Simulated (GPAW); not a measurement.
# Core-hole calculation of the Cu K edge in CrCuO2 (R-3m), part 2 of 3

How does the Cu K edge of CrCuO2 (R-3m) move when the bonds are compressed or stretched?

GPAW 26.7.0; X-ray absorption from dipole matrix elements to empty bands, plane-wave PAW LDA+U.

So far. Step 2 (Ground state of the crystal): The mesh shows a gap of 2.08 eV, so the hole is first treated in a charged cell, without the excited electron.

## 4. Spectrum with FCH, Cu atom 1

The holes are 5.9 Å apart. In GPAW the data set carries the hole's charge, so charge=0 means a charged cell and charge=-1 a neutral one. The excited electron is left out and a uniform background balances the charge. After the field has converged, empty bands are computed with the density fixed and the dipole matrix elements are summed.

The absorber has 2 O at 1.85 Å (linear, site symmetry -3m).

Contents of xas.py:

```python
import numpy as np
from ase import Atoms
from ase.parallel import parprint, paropen
from gpaw import GPAW, PW, FermiDirac, Mixer, MixerDif, setup_paths
from gpaw.test import gen
setup_paths.insert(0, '.')
gen('Cu', name='fch1s', xcname='LDA', corehole=(1, 0, 1), write_xml=True)
from gpaw.mpi import world
world.barrier()

atoms = Atoms('Cu4Cr4O8',
    cell=[[-2.9734, 5.15007987, 0],
     [-2.9734, -5.15007987, 0],
     [0, 3.43338658, 5.7]],
    scaled_positions=[[0, 0, 0],
     [0, 0.5, 0],
     [0.5, 0.5, 0],
     [0.5, 0, 0],
     [0.5, 0.5, 0.5],
     [0.5, 0, 0.5],
     [0, 0, 0.5],
     [0, 0.5, 0.5],
     [0.10792, 0.89208, 0.67624],
     [0.10792, 0.39208, 0.67624],
     [0.60792, 0.39208, 0.67624],
     [0.60792, 0.89208, 0.67624],
     [0.89208, 0.10792, 0.32376],
     [0.89208, 0.60792, 0.32376],
     [0.39208, 0.60792, 0.32376],
     [0.39208, 0.10792, 0.32376]],
    magmoms=[1.0, 1.0, 1.0, 1.0, -3.0, -3.0, -3.0, -3.0, 0.0, 0.0, 0.0, 0.0, 0.0, 0.0, 0.0, 0.0],
    pbc=True)
atoms.calc = calc = GPAW(legacy_gpaw=True, mode=PW(500), xc='LDA', setups={'Cr': ':d,3.7', 'Cu': ':d,5', 0: 'fch1s:d,5'},
    kpts={'size': (3, 3, 3), 'gamma': True}, occupations=FermiDirac(0.02),
    charge=0, mixer=MixerDif(0.05, 8, 50), maxiter=150,
    convergence={'density': 0.0001}, txt='scf.txt')
energy = atoms.get_potential_energy() + calc.get_reference_energy()
ef = calc.get_fermi_level()
out = dict(energy=energy, fermi=ef, forces=atoms.get_forces().tolist(), magmoms=atoms.get_magnetic_moments().tolist())
parprint(f'all-electron energy {energy:.4f} eV, Fermi level {ef:.4f} eV')
ev = np.array([[calc.get_eigenvalues(k, s) for k in range(len(calc.get_ibz_k_points()))] for s in range(calc.get_number_of_spins())])
out['homo'], out['lumo'], out['counts'] = ev[ev < ef].max(), ev[ev > ef].min(), sorted(set((ev < ef).sum((0, 2)).tolist()))
out['filled'] = (ev[:, 0] < ef).sum(1).tolist()

from ase.units import Ha
from gpaw.xas import dipole_matrix_elements
nb = int(calc.get_number_of_electrons() / 2) + 127
top, nb = nb, nb + 8 + nb // 12
nscf = calc.fixed_density(kpts={'size': (3, 3, 3), 'gamma': True}, nbands=nb,
    convergence={'bands': top, 'eigenstates': 1e-5}, maxiter=60, txt='nscf.txt')
cell = atoms.cell.array
ops = [cell.T @ U.T @ np.linalg.inv(cell.T) for U in nscf.wfs.kd.symmetry.op_scc]
filled = [52, 64]  # bands filled in the ground state, by spin
E = np.arange(-6, 34, 0.1)
fwhm = np.interp(E, [4, 25], [1.55, 3.5])
Y, X, zero, highest = 0, 0, 1e9, 1e9
for spin in range(nscf.get_number_of_spins()):
    wfs = nscf.wfs
    A = dipole_matrix_elements(wfs.setups[0])
    eps = np.zeros((wfs.kd.nibzkpts, nb))
    d = np.zeros((3, A.shape[1], wfs.kd.nibzkpts, nb), complex)
    for kpt in wfs.kpt_u:
        if kpt.s == spin and 0 in kpt.P_ani:
            eps[kpt.k] = kpt.eps_n * Ha
            d[:, :, kpt.k] = (kpt.weight * wfs.nspins / 2) ** 0.5 * np.inner(A, kpt.P_ani[0])
    world.sum(eps)
    world.sum(d)
    T = np.einsum('amkn,bmkn->abkn', d, d.conj()).real
    T = sum(np.einsum('ai,ijkn,bj->abkn', R, T, R) for R in ops) / len(ops)
    empty = np.ones_like(eps, bool) & (np.arange(nb) >= filled[spin])
    zero, highest = min(zero, eps[empty].min()), min(highest, eps[:, top - 1].min())
    lines = [(eps, T, empty)] if spin == 0 else lines + [(eps, T, empty)]
for eps, T, empty in lines:
    f = np.einsum('aakn->akn', T).reshape(3, -1)
    x = eps.ravel() - zero
    w = np.interp(x, E, fwhm) / 2.35482
    g = np.exp(-0.5 * ((E[:, None] - x) / w) ** 2) / (w * (2 * np.pi) ** 0.5)
    Y = Y + (f * empty.ravel()) @ g.T
    X = X + (f * ~empty.ravel()) @ g.T
out.update(E=E.round(2).tolist(), xas=Y.tolist(), xes=X.tolist(), zero=zero, valid=highest - zero, nk=len(eps), nb=nb)
for i in range(0, len(E), 10):
    parprint(f'{E[i]:7.2f}', *(f'{v:10.3e}' for v in Y[:, i]))
import json
with paropen('out.json', 'w') as f:
    json.dump(out, f)
```

Command:

```
> OMP_NUM_THREADS=1 mpirun -n 2 gpaw python xas.py
```

Numbers of over 12 decimals in the logs are rounded to 6 here.

Log:

```text
Input parameters:
  convergence: {density: 0.0001}
  kpts: {gamma: True,
         size: (3, 3, 3)}
  maxiter: 150
  mixer: {backend: pulay,
          beta: 0.05,
          method: difference,
          nmaxold: 8,
          weight: 50}
  mode: {ecut: 500.0,
         name: pw}
  occupations: {fixmagmom: False,
                name: fermi-dirac,
                width: 0.02}
  setups: {0: fch1s:d,5,
           Cr: :d,3.7,
           Cu: :d,5}

Initialize ...

[... PAW data sets ...]

Reference energy: -301135.489438  # eV

Spin-polarized calculation.
Initial magnetic moment: -8.000000

[... convergence settings ...]
Symmetries present (total): 4
  [... symmetry matrices ...]

27 k-points: 3 x 3 x 3 Monkhorst-Pack grid
10 k-points in the irreducible part of the Brillouin zone
       k-points in crystal coordinates                weights
   0:     0.00000000    0.00000000    0.00000000          1/27
   1:     0.00000000    0.00000000    0.33333333          2/27
   2:     0.33333333   -0.33333333   -0.33333333          2/27
   3:     0.33333333   -0.33333333    0.00000000          2/27
   4:     0.33333333   -0.33333333    0.33333333          2/27
   5:     0.33333333    0.00000000   -0.33333333          4/27
   6:     0.33333333    0.00000000    0.00000000          4/27
   7:     0.33333333    0.00000000    0.33333333          4/27
   8:     0.33333333    0.33333333    0.00000000          2/27
   9:     0.33333333    0.33333333    0.33333333          4/27

Wave functions: Plane wave expansion
  Cutoff energy: 500.000 eV
  Number of coefficients (min, max): 4404, 4444
  Pulay-stress correction: 0.000000 eV/Ang^3 (de/decut=0.000000)
  Using FFTW library
  Wavefunction extrapolation:
    Improved wavefunction reuse through dual PAW basis

Occupation numbers: Fermi-Dirac:
  width: 0.0200  # eV

Eigensolver
   Davidson(niter=2)

Densities:
  Coarse grid: 32*32*35 grid
  Fine grid: 64*64*70 grid
  Total Charge: 1.000000

Density mixing:
  Method: difference
  Backend: pulay
  Linear mixing parameter: 0.05
  old densities: 8
  Width of damping distribution: 1.1
  Damping of long wavelength oscillations: 50

[... Hamiltonian set-up ...]
Number of atoms: 16
Number of atomic orbitals: 104
Number of bands in calculation: 79
Number of valence electrons: 116
Bands to converge: occupied

... initialized

Initializing position-dependent things.

Density initialized from atomic densities
Creating initial wave functions:
  79 bands from LCAO basis set

              O
         O     O O Cr
             Cr      Cr
          OO      O
            O   Cr
                  Cu

            Cu      Cu
               Cu

Atomic positions and initial magnetic moments

Positions:
   0 Cu     0.000000    0.000000    0.000000    ( 0.0000,  0.0000,  1.0000)
   1 Cu    -1.486700   -2.575040    0.000000    ( 0.0000,  0.0000,  1.0000)
   2 Cu    -2.973400    0.000000    0.000000    ( 0.0000,  0.0000,  1.0000)
   3 Cu    -1.486700    2.575040    0.000000    ( 0.0000,  0.0000,  1.0000)
   4 Cr    -2.973400    1.716693    2.850000    ( 0.0000,  0.0000, -3.0000)
   5 Cr    -1.486700    4.291733    2.850000    ( 0.0000,  0.0000, -3.0000)
   6 Cr     0.000000    1.716693    2.850000    ( 0.0000,  0.0000, -3.0000)
[...]
13 O     -4.460100    2.575040    1.845432    ( 0.0000,  0.0000,  0.0000)
  14 O     -2.973400   -0.000000    1.845432    ( 0.0000,  0.0000,  0.0000)
  15 O     -1.486700    2.575040    1.845432    ( 0.0000,  0.0000,  0.0000)

Unit cell:
           periodic     x           y           z      points  spacing
  1. axis:    yes   -2.973400    5.150080    0.000000    32     0.1541
  2. axis:    yes   -2.973400   -5.150080    0.000000    32     0.1541
  3. axis:    yes    0.000000    3.433387    5.700000    35     0.1629

  Lengths:   5.946800   5.946800   6.654182
  Angles:  116.541556  63.458444 120.000000

[...]
0 Cu ( 0.000000,  0.000000, -0.024526)
   1 Cu ( 0.000000,  0.000000, -0.009199)
   2 Cu ( 0.000000,  0.000000, -0.009227)
   3 Cu ( 0.000000,  0.000000, -0.009199)
   4 Cr ( 0.000000,  0.000000, -2.863829)
   5 Cr ( 0.000000,  0.000000, -2.862070)
   6 Cr ( 0.000000,  0.000000, -2.862005)
   7 Cr ( 0.000000,  0.000000, -2.862070)
   8 O  ( 0.000000,  0.000000,  0.026574)
   9 O  ( 0.000000,  0.000000,  0.026478)
  10 O  ( 0.000000,  0.000000,  0.026472)
  11 O  ( 0.000000,  0.000000,  0.026478)
  12 O  ( 0.000000,  0.000000,  0.026574)
  13 O  ( 0.000000,  0.000000,  0.026478)
  14 O  ( 0.000000,  0.000000,  0.026472)
  15 O  ( 0.000000,  0.000000,  0.026478)

Energy contributions relative to reference atoms: (reference = -301135.489438)

Kinetic:        +36.704330
Potential:      -74.683300
External:        +0.000000
XC:            -128.343386
Entropy (-ST):   -0.000000
Local:           +0.638643
SIC:             +0.000000
--------------------------
Free energy:   -165.683713
Extrapolated:  -165.683713

Spin contamination: 0.356465 electrons
Showing only first 2 kpts
                      Up                     Down
 Kpt  Band  Eigenvalues  Occupancy  Eigenvalues  Occupancy
  0    56      9.20775    0.00000      3.69598    1.00000
  0    57      9.20819    0.00000      3.89272    1.00000
  0    58      9.60270    0.00000      3.89277    1.00000
  0    59      9.69252    0.00000      4.03252    1.00000

  1    56      9.59688    0.00000      3.98126    1.00000
  1    57      9.59698    0.00000      3.98196    1.00000
  1    58      9.71080    0.00000      4.06593    1.00000
  1    59      9.71105    0.00000      4.16183    1.00000

Fermi level: 6.22551

Gap: 1.881 eV
Transition (v -> c):
  (s=1, k=0, n=63, [0.00, 0.00, 0.00]) -> (s=1, k=6, n=64, [0.33, 0.00, 0.00])
Direct/indirect transitions are different
Direct gap: 1.939 eV
Transition at: (s=1, k=6, n=63, [0.33, 0.00, 0.00])

Forces in eV/Ang:
  0 Cu    0.00000    0.00000    0.00000
  1 Cu    0.00000    0.00000    0.00000
  2 Cu    0.00000    0.00000    0.00000
  3 Cu    0.00000    0.00000    0.00000
  4 Cr    0.00000    0.00000    0.00000
  5 Cr   -0.00000   -0.00000    0.00000
  6 Cr    0.00000    0.00000    0.00000
[...]
13 O    -0.04110    0.02840   -0.43379
 14 O     0.00000   -0.04319   -0.43394
 15 O     0.04110    0.02840   -0.43379
Scalar-relativistic atomic LDA calculation for Cu (Copper, Z=29)
Core hole in 1s state (1s occupation: 1.0)
600 radial gridpoints.
|------------------------------------------------|
|------------------------------------------------|
[... the atom generator's iteration count ...]

Energy contributions:
-------------------------
Kinetic:    +1336.692400
XC:           -57.131451
Potential:  -2600.779951
-------------------------
Total:      -1321.219003

state      eigenvalue         ekin         rmax
-----------------------------------------------
1s^1.0 :  -337.058981   426.036309        0.034
2s^2.0 :   -41.859242    83.018235        0.193
2p^6.0 :   -37.118937    82.366106        0.153
3s^2.0 :    -4.941495    18.413630        0.596
3p^6.0 :    -3.402187    16.582998        0.594
3d^10.0:    -0.747943    11.230631        0.562
4s^1.0 :    -0.517664     1.791433        2.006
4p^0.0 :    -0.294182     1.077284        2.520
-----------------------------------------------
(units: Bohr and Hartree)

Generating PAW setup
Kinetic energy of the core from tauc = 1233.538363
Cutoffs:
rc(s)=2.200
rc(p)=2.200
rc(d)=2.000
rc(vbar)=1.800
rc(comp)=2.000
rc(nct)=2.200

Kinetic energy of the core states: 1222.594660
Charge: 1.0
Core electrons: 17.0
Valence electrons: 11.0
Pseudo-core charge: 0.267927
Shape function alpha=2.500
Pseudo-electron charge 3.306954
state    eigenvalue         norm
--------------------------------
4s(1) :    -0.517664     1.110086
*s    :     0.482336
4p(0) :    -0.294182     1.012069
*p    :     0.705818
3d(10):    -0.747943     0.192894
*d    :     0.252057
--------------------------------

Diagonalizing with gridspacing h=0.050

state   all-electron     PAW
-------------------------------
4s:      -0.517664    -0.517809
4p:      -0.294182    -0.294289
3d:      -0.747943    -0.748405
*f:                   -0.018700
-------------------------------
all-electron energy -301301.1732 eV, Fermi level 6.2255 eV
  -6.00  7.710e-27  7.650e-27  1.637e-28
  -5.00  2.680e-21  2.659e-21  6.446e-23
  -4.00  9.614e-17  9.536e-17  2.716e-18
  -3.00  3.647e-13  3.618e-13  1.231e-14
  -2.00  1.568e-10  1.557e-10  6.040e-12
  -1.00  9.922e-09  9.880e-09  3.373e-10
  -0.00  1.529e-07  1.527e-07  3.466e-09
[...]
31.00  3.006e-07  3.006e-07  3.265e-07
  32.00  3.807e-07  3.808e-07  3.604e-07
  33.00  4.880e-07  4.880e-07  3.829e-07
[key lines of the parts left out:]
Converged after 36 iterations.
Dipole moment: (0.000000, 0.000000, 0.000000) |e|*Ang
```

Wall time 7.7 min (2 MPI ranks of Arm Neoverse V1, shared host); peak memory 0.85 GiB; 15 min of CPU time.

The Cu K spectrum, Cu atom 1, full core hole (charged cell) (energy from the lowest empty level; intensity scaled to a mean of 1 over the first 20 eV; polarised curves are means over the symmetry-equivalent atoms):

| E (eV) | isotropic | ε ⊥ c | ε ∥ c |
| --- | --- | --- | --- |
| -2.0 | 0.00 | 0.00 | 0.00 |
| -1.4 | 0.00 | 0.01 | 0.00 |
| -0.8 | 0.03 | 0.05 | 0.00 |
| -0.2 | 0.17 | 0.26 | 0.01 |
| 0.4 | 0.55 | 0.81 | 0.02 |
| 1.0 | 0.97 | 1.43 | 0.05 |
| 1.6 | 0.99 | 1.44 | 0.08 |
| 2.2 | 0.74 | 1.07 | 0.09 |
| 2.8 | 0.56 | 0.80 | 0.09 |
| 3.4 | 0.48 | 0.67 | 0.10 |
| 4.0 | 0.46 | 0.64 | 0.10 |
| 4.6 | 0.49 | 0.68 | 0.11 |
| 5.2 | 0.55 | 0.75 | 0.14 |
| 5.8 | 0.50 | 0.64 | 0.20 |
| 6.4 | 0.36 | 0.40 | 0.27 |
| 7.0 | 0.37 | 0.38 | 0.34 |
| 7.6 | 0.62 | 0.74 | 0.40 |
| 8.2 | 1.01 | 1.30 | 0.42 |
| 8.8 | 1.20 | 1.60 | 0.42 |
| 9.4 | 1.08 | 1.42 | 0.40 |
| 10.0 | 0.94 | 1.22 | 0.37 |
| 10.6 | 1.06 | 1.40 | 0.38 |
| 11.2 | 1.36 | 1.77 | 0.54 |
| 11.8 | 1.54 | 1.90 | 0.81 |
| 12.4 | 1.47 | 1.66 | 1.07 |
| 13.0 | 1.24 | 1.28 | 1.17 |
| 13.6 | 1.07 | 1.03 | 1.16 |
| 14.2 | 1.03 | 0.94 | 1.21 |
| 14.8 | 1.10 | 0.91 | 1.48 |
| 15.4 | 1.25 | 0.88 | 2.00 |
| 16.0 | 1.46 | 0.84 | 2.68 |
| 16.6 | 1.62 | 0.81 | 3.24 |
| 17.2 | 1.67 | 0.78 | 3.44 |
| 17.8 | 1.58 | 0.78 | 3.19 |
| 18.4 | 1.41 | 0.80 | 2.63 |
| 19.0 | 1.23 | 0.85 | 1.99 |
| 19.6 | 1.06 | 0.86 | 1.45 |
| 20.2 | 0.90 | 0.81 | 1.07 |
| 20.8 | 0.76 | 0.72 | 0.84 |
| 21.4 | 0.64 | 0.62 | 0.70 |
| 22.0 | 0.58 | 0.55 | 0.63 |
| 22.6 | 0.56 | 0.53 | 0.62 |
| 23.2 | 0.59 | 0.55 | 0.66 |
| 23.8 | 0.63 | 0.57 | 0.75 |
| 24.4 | 0.67 | 0.59 | 0.84 |
| 25.0 | 0.70 | 0.60 | 0.91 |
| 25.6 | 0.72 | 0.60 | 0.94 |
| 26.2 | 0.71 | 0.60 | 0.93 |
| 26.8 | 0.68 | 0.58 | 0.89 |
| 27.4 | 0.65 | 0.57 | 0.82 |
| 28.0 | 0.62 | 0.56 | 0.75 |
| 28.6 | 0.61 | 0.57 | 0.71 |
| 29.2 | 0.63 | 0.59 | 0.70 |
| 29.8 | 0.66 | 0.63 | 0.73 |
| 30.4 | 0.73 | 0.70 | 0.78 |
| 31.0 | 0.81 | 0.79 | 0.85 |

Main maxima below 30 eV (height): 1.4 eV (1.04), 5.4 eV (0.55), 8.8 eV (1.20), 12.0 eV (1.54), 17.0 eV (1.67) and 25.6 eV (0.72). A K edge sees empty p states on the absorber.

The hole costs E(hole) − E(ground) = 8954.48 eV, and the lowest empty level of the hole cell on the spectrum's mesh lies at 7.32 eV, which puts the zero at 8961.80 eV. The tabulated edge of the element is 8979 eV. The functional and the charged cell's background leave an error in such absolute values: in the free atom LDA prices this hole 18.3 eV below PBE (computed apart), and PBE is itself good to a few eV.

## 5. Supercell without a hole, the energy reference

The cell changes for the next run, so it gets a reference energy of its own.

The cell differs from the one that the last finished run ended in (a 5.947 → 5.825 Å, b 5.947 → 5.825 Å, c 6.654 → 6.518 Å).

Contents of scf.py:

```python
import numpy as np
from ase import Atoms
from ase.parallel import parprint, paropen
from gpaw import GPAW, PW, FermiDirac, Mixer, MixerDif, setup_paths
from gpaw.test import gen
setup_paths.insert(0, '.')
gen('Cu', name='nch1s', xcname='LDA', corehole=(1, 0, 0), write_xml=True)
from gpaw.mpi import world
world.barrier()

atoms = Atoms('Cu4Cr4O8',
    cell=[[-2.91270134, 5.0449467, 0],
     [-2.91270134, -5.0449467, 0],
     [0, 3.3632978, 5.58364082]],
    scaled_positions=[[0, 0, 0],
     [0, 0.5, 0],
     [0.5, 0.5, 0],
     [0.5, 0, 0],
     [0.5, 0.5, 0.5],
     [0.5, 0, 0.5],
     [0, 0, 0.5],
     [0, 0.5, 0.5],
     [0.10792, 0.89208, 0.67624],
     [0.10792, 0.39208, 0.67624],
     [0.60792, 0.39208, 0.67624],
     [0.60792, 0.89208, 0.67624],
     [0.89208, 0.10792, 0.32376],
     [0.89208, 0.60792, 0.32376],
     [0.39208, 0.60792, 0.32376],
     [0.39208, 0.10792, 0.32376]],
    magmoms=[1.0, 1.0, 1.0, 1.0, -3.0, -3.0, -3.0, -3.0, 0.0, 0.0, 0.0, 0.0, 0.0, 0.0, 0.0, 0.0],
    pbc=True)
atoms.calc = calc = GPAW(legacy_gpaw=True, mode=PW(500), xc='LDA', setups={'Cr': ':d,3.7', 'Cu': ':d,5', 0: 'nch1s:d,5'},
    kpts={'size': (3, 3, 3), 'gamma': True}, occupations=FermiDirac(0.02),
    charge=0, mixer=MixerDif(0.05, 8, 50), maxiter=150,
    convergence={'density': 0.0001}, txt='scf.txt')
energy = atoms.get_potential_energy() + calc.get_reference_energy()
ef = calc.get_fermi_level()
out = dict(energy=energy, fermi=ef, forces=atoms.get_forces().tolist(), magmoms=atoms.get_magnetic_moments().tolist())
parprint(f'all-electron energy {energy:.4f} eV, Fermi level {ef:.4f} eV')
ev = np.array([[calc.get_eigenvalues(k, s) for k in range(len(calc.get_ibz_k_points()))] for s in range(calc.get_number_of_spins())])
out['homo'], out['lumo'], out['counts'] = ev[ev < ef].max(), ev[ev > ef].min(), sorted(set((ev < ef).sum((0, 2)).tolist()))
out['filled'] = (ev[:, 0] < ef).sum(1).tolist()
import json
with paropen('out.json', 'w') as f:
    json.dump(out, f)
```

Command:

```
> OMP_NUM_THREADS=1 mpirun -n 2 gpaw python scf.py
```

Log:

```text
Input parameters:
  convergence: {density: 0.0001}
  kpts: {gamma: True,
         size: (3, 3, 3)}
  maxiter: 150
  mixer: {backend: pulay,
          beta: 0.05,
          method: difference,
          nmaxold: 8,
          weight: 50}
  mode: {ecut: 500.0,
         name: pw}
  occupations: {fixmagmom: False,
                name: fermi-dirac,
                width: 0.02}
  setups: {0: nch1s:d,5,
           Cr: :d,3.7,
[...]
*s    :     0.821514
4p(0) :    -0.028757     1.001617
*p    :     0.971243
3d(10):    -0.195673     0.277238
*d    :     0.804327
--------------------------------

Diagonalizing with gridspacing h=0.050

state   all-electron     PAW
-------------------------------
4s:      -0.178486    -0.178572
4p:      -0.028757    -0.028678
3d:      -0.195673    -0.196155
*f:                    0.071609
-------------------------------
all-electron energy -310255.4649 eV, Fermi level 6.8721 eV
[key lines of the parts left out:]
Converged after 38 iterations.
Dipole moment: (0.000000, -0.000000, 0.000000) |e|*Ang
Free energy:   -121.078717
Fermi level: 6.87212
```

Elapsed: 4.1 min, on 2 MPI ranks; peak memory 0.55 GiB.

Reference energy: -310255.465 eV with the cores included.

(Continued in part 3 of 3.)

[Banner, clock and machine lines of the logs are left out without a mark of their own.]

[Logs are printed without paths, hosts, clocks, repeated set-up lines and the standing remarks that a program may print on its own settings, such as how far it seeks lower states.]

[Hosts, paths, dates, database ids (printed as entryN), source tags and the programs' standing remarks are cut or masked in the printed files.]

[Lists of maxima count a maximum above −3 eV only where it reaches 4 % of the highest in the window and stands out from its surroundings by 2 % of it (1.5 % where it reaches 55 %); shoulders and weaker maxima are passed over, and of the rest the first, up to two pre-edge ones and the few strongest are named.]
